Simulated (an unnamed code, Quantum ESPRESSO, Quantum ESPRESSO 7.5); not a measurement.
## Sc(0001), 4 layers: capacitance across a vacuum gap

How does the Fermi level of Sc(0001), 4 layers move as charge is added against a counter-electrode?

Program: Quantum ESPRESSO 7.5. Level of theory: plane-wave DFT, PBE, GBRV ultrasoft pseudopotentials (geometry by the unnamed code with PAW datasets; geometry under PBE). Results are calculated unless marked as measured.

Experimental background.

“Anisotropic work function of elemental crystals” (2019, arxiv:1902.07811) quotes from earlier work for Sc (polycrystalline sample, no single face): work function, loosely compared (polycrystalline sample, no single face) 3.5 eV.

## (1) Starting point

The cell holds 4 atoms: 4 Sc. Its edges and angles: a = 3.310 Å, b = 3.310 Å, c = 22.914 Å, α = 90.0°, β = 90.0°, γ = 60.0°. It derives from Sc. Vacuum lies along c.

## (2) Relaxation with the unnamed code

A relaxation in the unnamed code fixes the structure of this slab for the runs on it.

File input.yaml:

```yaml
crystal:
  lattice:
    - [3.31, 0.0, 0.0]
    - [1.655, 2.8665440865, 0.0]
    - [0.0, 0.0, 22.91421]
  atoms:
    - { symbol: Sc, position: [0.6666666667, 0.6666666667, 0.3273078147] }
    - { symbol: Sc, position: [0.0, 0.0, 0.4424359382] }
    - { symbol: Sc, position: [0.6666666667, 0.6666666667, 0.5575640618] }
    - { symbol: Sc, position: [0.0, 0.0, 0.6726921853] }
kpoints:
  mp_grid: { grid: [12, 12, 1] }
hamiltonian:
  xc: pbe
scf:
  occupations: { method: fermi_dirac, width: 0.1 }
  convergence: { dr2_threshold: 1.0e-08 }
efield:
  axis: 3
  dipole_correction: true
  ramp_position: 0.97
  ramp_width: 0.04
relax:
  f_tol: 0.01
  constraints: [{ sites: [0, 1] }]
output:
  write_potential: true
  write_density: true
  volumetric_format: npy
```

The run is started by

```console
$ dft run input.yaml --threads 4 --pin off --max-ram 8192MiB --backend cpu --events-out ev --progress --plain --runs-dir out
```

Numbers of over 12 decimals in the logs are rounded to 6 here.

Output:

```text
Engine: dft, aarch64-unknown-linux-gnu
Pseudopotentials: kind: paw
Pseudopotential: Sc, paw, valence charge 11, recommended cutoff 420 eV (normal), Sc.paw
Functional definition: PBE
  parameter kappa = 0.804
  parameter beta = 0.066725
  exchange = pbe_x(kappa = kappa, mu = beta*pi^2/3)
  correlation = pbe_c(beta = beta)
Crystal: 4 atoms, lattice volume = 217.416 Å³
Basis set: ecut = 420 eV, 4313 PW (Γ), exchange–correlation on 48×48×320 points (8 copies of the dense FFT grid, shifted against one another)
Bands: 27, of which v1, the nominal top of the filled ones, is band 22 counted from 1 (21 counted from 0)
Symmetry: 6 space group operations
k-points: 19 of 144 (time reversal used)
Non-local potential: Sc, projectors of the file, l = 0: 3, l = 1: 2, l = 2: 3, l = 3: 1
PAW form: soft (Blöchl's): semilocal exchange-correlation on the pseudo side does not see the compensation charge
PAW one-centre angular grid: Sc, 590 points (default); XC on 64 Gauss nodes
Initial density: superposition of atomic densities (neutral atoms: chi_scale 0, normalization atom), corrected by the library's trained network
Initial wavefunctions: pseudopotential atomic-orbital guess
Functional: x = pbe(κ = 0.804, μ = 0.219515), c = pbe(β = 0.066725)
SCF iter   1: F=—  HF=-8541.870427 eV  |F-HF|=—  |Δ(HF+E_count)|=         —  Δρ=2.74e-3  dr2=8.05e-2  ethr=1.77e-3  p=-0.002 e·Å  D=-1.42e-3 V/Å  ΔV_dip=0.03 eV  dr2_dipole=8.88e-3  V_vac-E_F(+/−)=3.54/3.50 eV  ⟨swp⟩=6.1  Hψ=5140  notcnv=0
efield: sawtooth ramp at fractional position 0.9700 (set: `efield.ramp_position`, or a place that a band, a saddle search or an elastic batch's reference lends), width 0.0400; the density the first Hamiltonian is built on has a dipole p = -0.002 e·Å; the dipole correction subtracts the counter field D = -1.42e-3 V/Å, which shifts the + side's vacuum level by +0.03 eV against the − side's; the planar-averaged density in the ramp window peaks in size at 8.7e-5 e/Å³
automatic band count: the SCF goes on with 32 bands, as 27 were too few: the levels above may hold too much charge
preconditioner: auto → LDOS  [metal: Δε(μ)=0.026 eV  Ē_g=2.448 eV  σ=0.100 eV  W_gap=0.06  n_scr=14 (ndim 8)  ℏωp=8.7 eV  f_vac=0.460  D(μ)=9.68/eV (n_scr^D=98)  β→1.0]
SCF iter   2: F=—  HF=-8541.867793 eV  |F-HF|=—  |Δ(HF+E_count)|=   2.63e-3  Δρ=1.17e-3  dr2=2.02e-3  ethr=1.83e-4  p=-0.000 e·Å  D=-1.95e-4 V/Å  ΔV_dip=0.00 eV  dr2_dipole=5.48e-6  V_vac-E_F(+/−)=3.60/3.59 eV  ⟨swp⟩=1.4  Hψ=771  notcnv=0
SCF iter   3: F=—  HF=-8541.868276 eV  |F-HF|=—  |Δ(HF+E_count)|=   4.83e-4  Δρ=4.21e-4  dr2=4.31e-4  ethr=4.60e-6  p=-0.000 e·Å  D=-1.23e-4 V/Å  ΔV_dip=0.00 eV  dr2_dipole=3.76e-6  V_vac-E_F(+/−)=3.62/3.62 eV  ⟨swp⟩=2.0  Hψ=970  notcnv=0
SCF iter   4: F=—  HF=-8541.868195 eV  |F-HF|=—  |Δ(HF+E_count)|=   8.03e-5  Δρ=1.21e-4  dr2=1.69e-4  ethr=9.79e-7  p=-0.000 e·Å  D=-6.30e-5 V/Å  ΔV_dip=0.00 eV  dr2_dipole=2.03e-7  V_vac-E_F(+/−)=3.63/3.63 eV  ⟨swp⟩=2.0  Hψ=970  notcnv=0
SCF iter   5: F=—  HF=-8541.868198 eV  |F-HF|=—  |Δ(HF+E_count)|=   2.61e-6  Δρ=3.94e-5  dr2=1.00e-5  ethr=3.84e-7  p=-0.000 e·Å  D=-2.65e-5 V/Å  ΔV_dip=0.00 eV  dr2_dipole=1.55e-7  V_vac-E_F(+/−)=3.63/3.63 eV  ⟨swp⟩=1.0  Hψ=608  notcnv=0
SCF iter   6: F=—  HF=-8541.868222 eV  |F-HF|=—  |Δ(HF+E_count)|=   2.44e-5  Δρ=1.32e-5  dr2=8.97e-7  ethr=2.28e-8  p=-0.000 e·Å  D=-5.34e-6 V/Å  ΔV_dip=0.00 eV  dr2_dipole=6.21e-9  V_vac-E_F(+/−)=3.64/3.64 eV  ⟨swp⟩=2.0  Hψ=712  notcnv=0
SCF iter   7: F=—  HF=-8541.868141 eV  |F-HF|=—  |Δ(HF+E_count)|=   8.10e-5  Δρ=9.62e-6  dr2=7.04e-7  ethr=2.04e-9  p=0.000 e·Å  D=3.32e-6 V/Å  ΔV_dip=-0.00 eV  dr2_dipole=4.97e-10  V_vac-E_F(+/−)=3.64/3.64 eV  ⟨swp⟩=2.1  Hψ=883  notcnv=0
SCF iter   8: F=—  HF=-8541.868141 eV  |F-HF|=—  |Δ(HF+E_count)|=   4.07e-8  Δρ=2.50e-6  dr2=2.45e-8  ethr=1.60e-9  p=0.000 e·Å  D=7.01e-6 V/Å  ΔV_dip=-0.00 eV  dr2_dipole=2.73e-10  V_vac-E_F(+/−)=3.64/3.64 eV  ⟨swp⟩=2.5  Hψ=840  notcnv=0
SCF iter   9: F=-8541.868141 eV  HF=-8541.868141 eV  |F-HF|=9.28e-11  |Δ(HF+E_count)|=   1.02e-8  Δρ=1.12e-6  dr2=2.68e-9  ethr=2.27e-11  p=0.000 e·Å  D=8.07e-6 V/Å  ΔV_dip=-0.00 eV  dr2_dipole=1.01e-11  V_vac-E_F(+/−)=3.64/3.64 eV  ⟨swp⟩=8.5  Hψ=3368  notcnv=0
SCF 1 converged in 9 iterations: F = -8541.868141 eV  dr2 = 2.68e-9
  greatest PAW one-centre occupation: 0.998 electrons in one spin orbital (limit 2), on the Sc atom at site 1 (counted from 0), in its partial waves of l = 0
relax step   1: F+E_penalty+E_count = -8541.86814117 eV  Δ(F+E_penalty+E_count) = +0.000e0 eV  max|allowed force component| = 2.486e-1 eV/Å  Δτ_max = 0.0000 Å  (9 SCF iters, accepted)
Bands: 32, of which v1, the nominal top of the filled ones, is band 22 counted from 1 (21 counted from 0)
Initial density: handed on by an earlier stage of this run
Initial wavefunctions: those handed on with the density
iter 1 solved again at ethr=2.54e-3 eV; its pass at ethr=3.10e-3 eV (dr2=1.12e0 eV) is discarded
[...]
efield: sawtooth ramp at fractional position 0.9700 (set: `efield.ramp_position`, or a place that a band, a saddle search or an elastic batch's reference lends), width 0.0400; the density the first Hamiltonian is built on has a dipole p = 0.000 e·Å; the dipole correction subtracts the counter field D = 8.19e-6 V/Å, which shifts the + side's vacuum level by -0.00 eV against the − side's; the planar-averaged density in the ramp window peaks in size at 5.0e-6 e/Å³
preconditioner: auto → LDOS  [metal: Δε(μ)=0.018 eV  Ē_g=2.498 eV  σ=0.100 eV  W_gap=0.04  n_scr=14 (ndim 8)  ℏωp=8.7 eV  f_vac=0.468  D(μ)=8.76/eV (n_scr^D=84)  β→1.0]
SCF iter   2: F=—  HF=-8541.890102 eV  |F-HF|=—  |Δ(HF+E_count)|=   4.67e-2  Δρ=3.02e-3  dr2=7.19e-2  ethr=2.54e-3  p=0.010 e·Å  D=8.01e-3 V/Å  ΔV_dip=-0.18 eV  dr2_dipole=4.99e-3  V_vac-E_F(+/−)=3.46/3.65 eV  ⟨swp⟩=2.2  Hψ=723  notcnv=0
SCF iter   3: F=—  HF=-8541.886386 eV  |F-HF|=—  |Δ(HF+E_count)|=   3.72e-3  Δρ=1.12e-3  dr2=1.95e-2  ethr=1.63e-4  p=0.005 e·Å  D=4.15e-3 V/Å  ΔV_dip=-0.10 eV  dr2_dipole=5.23e-4  V_vac-E_F(+/−)=3.56/3.65 eV  ⟨swp⟩=2.1  Hψ=1093  notcnv=0
SCF iter   4: F=—  HF=-8541.885659 eV  |F-HF|=—  |Δ(HF+E_count)|=   7.27e-4  Δρ=4.06e-4  dr2=2.30e-3  ethr=4.44e-5  p=0.005 e·Å  D=4.01e-3 V/Å  ΔV_dip=-0.09 eV  dr2_dipole=3.82e-4  V_vac-E_F(+/−)=3.55/3.65 eV  ⟨swp⟩=1.2  Hψ=611  notcnv=0
SCF iter   5: F=—  HF=-8541.885652 eV  |F-HF|=—  |Δ(HF+E_count)|=   6.79e-6  Δρ=1.01e-4  dr2=6.81e-5  ethr=5.23e-6  p=0.004 e·Å  D=3.56e-3 V/Å  ΔV_dip=-0.08 eV  dr2_dipole=2.34e-5  V_vac-E_F(+/−)=3.56/3.64 eV  ⟨swp⟩=1.3  Hψ=623  notcnv=0
SCF iter   6: F=—  HF=-8541.885653 eV  |F-HF|=—  |Δ(HF+E_count)|=   1.09e-6  Δρ=3.42e-5  dr2=7.08e-6  ethr=1.55e-7  p=0.004 e·Å  D=3.03e-3 V/Å  ΔV_dip=-0.07 eV  dr2_dipole=3.97e-7  V_vac-E_F(+/−)=3.58/3.65 eV  ⟨swp⟩=2.0  Hψ=716  notcnv=0
SCF iter   7: F=—  HF=-8541.885582 eV  |F-HF|=—  |Δ(HF+E_count)|=   7.15e-5  Δρ=1.90e-5  dr2=3.38e-6  ethr=1.61e-8  p=0.003 e·Å  D=2.76e-3 V/Å  ΔV_dip=-0.06 eV  dr2_dipole=2.38e-7  V_vac-E_F(+/−)=3.58/3.65 eV  ⟨swp⟩=2.6  Hψ=983  notcnv=0
SCF iter   8: F=—  HF=-8541.885582 eV  |F-HF|=—  |Δ(HF+E_count)|=   8.80e-8  Δρ=8.40e-6  dr2=6.14e-7  ethr=7.69e-9  p=0.003 e·Å  D=2.63e-3 V/Å  ΔV_dip=-0.06 eV  dr2_dipole=1.05e-7  V_vac-E_F(+/−)=3.59/3.65 eV  ⟨swp⟩=1.9  Hψ=710  notcnv=0
SCF iter   9: F=—  HF=-8541.885582 eV  |F-HF|=—  |Δ(HF+E_count)|=   9.16e-9  Δρ=2.87e-6  dr2=1.24e-7  ethr=1.40e-9  p=0.003 e·Å  D=2.56e-3 V/Å  ΔV_dip=-0.06 eV  dr2_dipole=2.92e-9  V_vac-E_F(+/−)=3.59/3.65 eV  ⟨swp⟩=2.7  Hψ=936  notcnv=0
SCF iter  10: F=—  HF=-8541.885582 eV  |F-HF|=—  |Δ(HF+E_count)|=  5.49e-10  Δρ=9.25e-7  dr2=1.08e-8  ethr=2.82e-10  p=0.003 e·Å  D=2.55e-3 V/Å  ΔV_dip=-0.06 eV  dr2_dipole=2.96e-9  V_vac-E_F(+/−)=3.59/3.65 eV  ⟨swp⟩=1.2  Hψ=612  notcnv=0
SCF iter  11: F=-8541.885582 eV  HF=-8541.885582 eV  |F-HF|=1.40e-10  |Δ(HF+E_count)|=  9.08e-10  Δρ=3.33e-7  dr2=4.84e-10  ethr=2.27e-11  p=0.003 e·Å  D=2.54e-3 V/Å  ΔV_dip=-0.06 eV  dr2_dipole=2.19e-10  V_vac-E_F(+/−)=3.59/3.65 eV  ⟨swp⟩=7.6  Hψ=3091  notcnv=0
SCF 2 converged in 11 iterations: F = -8541.885582 eV  dr2 = 4.84e-10
  greatest PAW one-centre occupation: 0.998 electrons in one spin orbital (limit 2), on the Sc atom at site 2 (counted from 0), in its partial waves of l = 0
relax step   2: F+E_penalty+E_count = -8541.88558187 eV  Δ(F+E_penalty+E_count) = -1.744e-2 eV  max|allowed force component| = 1.634e-3 eV/Å  Δτ_max = 0.1495 Å  (11 SCF iters, accepted)
NSCF: frozen V_eff on 19 k-points
the band table was solved once a step of the walk had ended and its energy, with any forces and stress, was formed, with the checks that follow a solve (2765 applications of the Hamiltonian). They found nothing against the state; the energy, forces and stress were not computed again (output.eigenvalues in the input reference)
WARN: The output density's exchange-correlation potential varies sharply where the density is thin. Do not read a vacuum level from v_tot or v_xc, or from such a field of the output density. On a cell that repeats whose density bears no net charge and no dipole along the vacuum's axis use v_es (v_loc + v_h of the components); under efield.dipole_correction with no amplitude use v_es + v_field, which holds any externa [...]
SCF converged after 11 iterations
Free energy (F): -8541.885582 eV
Harris-Foulkes:  -8541.885582 eV  (|F-HF|=1.40e-10)
Internal energy: -8541.565538 eV  (E = F + TS)
E sigma→0 (E₀):  -8541.725560 eV
Entropy (-TS):   -0.320044 eV (-80.011 meV/atom)
Fermi energy:    2.402552 eV
Dipole field:    D = 0.002523 V/Å  (p = 0.003032 e·Å, saw-weighted, corrected)
Work function:   Φ+ = 3.5878 eV   Φ− = 3.6457 eV
Levels:          The Fermi level and band energies are counted from a zero that moves with the ramp; work functions are not
--- Per-component energies (eV) ---
  E_band       = -981.685069
  E_kinetic    = 1038.804873
  E_local      = -25307.716521  (includes V_loc(G=0)·N_el)
  E_nonlocal   = 334.305881
  E_hartree    = 11964.930152
  E_xc         = -414.153761
  E_vxc        = -512.324372  (∫ρ·V_xc dr)
  E_paw        = -3822.188851  (= ΣΔE_a)
  E_vpaw       = -464.594277  (= ΣTr[D̂ρ^β])
  E_aug_tail   = 0.000042  (compensation charges beyond the density's cutoff)
  E_efield     = 0.000004  (sawtooth field / dipole correction)
  E_vefield    = -0.020735  (∫n·V_field dr)
  E_ewald      = 7664.452643
  E_smearing   = -0.320044  (= −TS)
  E_closure    = 0.000000  (closes the sum)
  Σ components = -8541.885582   (vs F -8541.885582, Δ=0.00e0)
--- Forces (eV/Å), atoms counted from 1 ---
  atom   1  Sc     0.00000000     0.00000000     0.24568485
  atom   2  Sc     0.00000000     0.00000000    -0.24795961
  atom   3  Sc    -0.00000000     0.00000000     0.00065218
  atom   4  Sc    -0.00000000     0.00000000     0.00163408
  max |Σ_I F_I| component: 1.15e-5 eV/Å
--- Band table (eV; the first three rows and the last of 19) ---
  k-point 0: bands = [... 18 lower, -0.7011, 0.3526, 2.4748, 2.5146, 2.9610, 3.4566, 3.7538, 3.7538, ... 6 higher]
  k-point 1: bands = [... 18 lower, -0.5626, 0.4841, 2.4881, 2.5366, 2.8769, 3.4167, 3.6303, 3.6564, ... 6 higher]
  k-point 2: bands = [... 18 lower, -0.1710, 0.8459, 2.4533, 2.5144, 2.7440, 3.2709, 3.3203, 3.4242, ... 6 higher]
  k-point 18: bands = [... 18 lower, 1.8544, 1.8760, 1.9835, 2.3113, 2.3217, 2.8489, 2.8537, 2.8949, ... 6 higher]
--- Relaxed structure (2 steps of the walk, 2 accepted, 0 SCFs on fresh bases) ---
  F+E_penalty+E_count = -8541.88558187 eV   max|allowed force component| = 1.634e-3 eV/Å
  atoms:
    - { symbol: Sc, position: [0.666667, 0.666667, 0.327308] }
    - { symbol: Sc, position: [0.0, 0.0, 0.442436] }
    - { symbol: Sc, position: [0.666667, 0.666667, 0.556706] }
    - { symbol: Sc, position: [0, 0, 0.666166] }
```

Wall time 6.5 s (4 threads of Arm Neoverse V2, shared host); peak memory 0.54 GiB; 25 s of CPU time.

Relaxation path:

```tsv
step	energy less that of the first step (eV)	largest force component (eV/Å)
1	0.0000	0.2486
2	-0.0174	0.0016
```

Forces are held to the 6 operations that the run works with; a distortion that breaks them can't arise in this run.

The atoms that moved most (Å):

```tsv
atom	dx	dy	dz	length
Sc4	0.000	0.000	-0.150	0.150
Sc3	0.000	0.000	-0.020	0.020
```

The relaxation lowers the energy by 4 meV an atom. Held were the atoms numbered 1 and 2; the forces quoted are those on the free ones.

Numbers from this step:

```
free energy                     : -8541.8856 eV
energy at zero smearing         : -8541.7256 eV
smearing term TS                : 0.3200 eV
Fermi energy                    : 2.403 eV
symmetry operations             : 6
work function of the upper face : 3.588 eV
work function of the lower face : 3.646 eV
dipole along the normal         : 0.003032 e·Å
```

(Part 1 of 6 ends here.)

[Logs are printed without paths, hosts, clocks, repeated set-up lines and the standing remarks that a program may print on its own settings, such as how far it seeks lower states.]

[Hosts, paths, dates, database ids (printed as entryN), source tags and the programs' standing remarks are cut or masked in the printed files.]

[Maps of the electrostatic potential energy from the unnamed code leave out the sawtooth potential of an applied field or a dipole correction, so their vacuum need not be flat; planar profiles and work functions include it.]
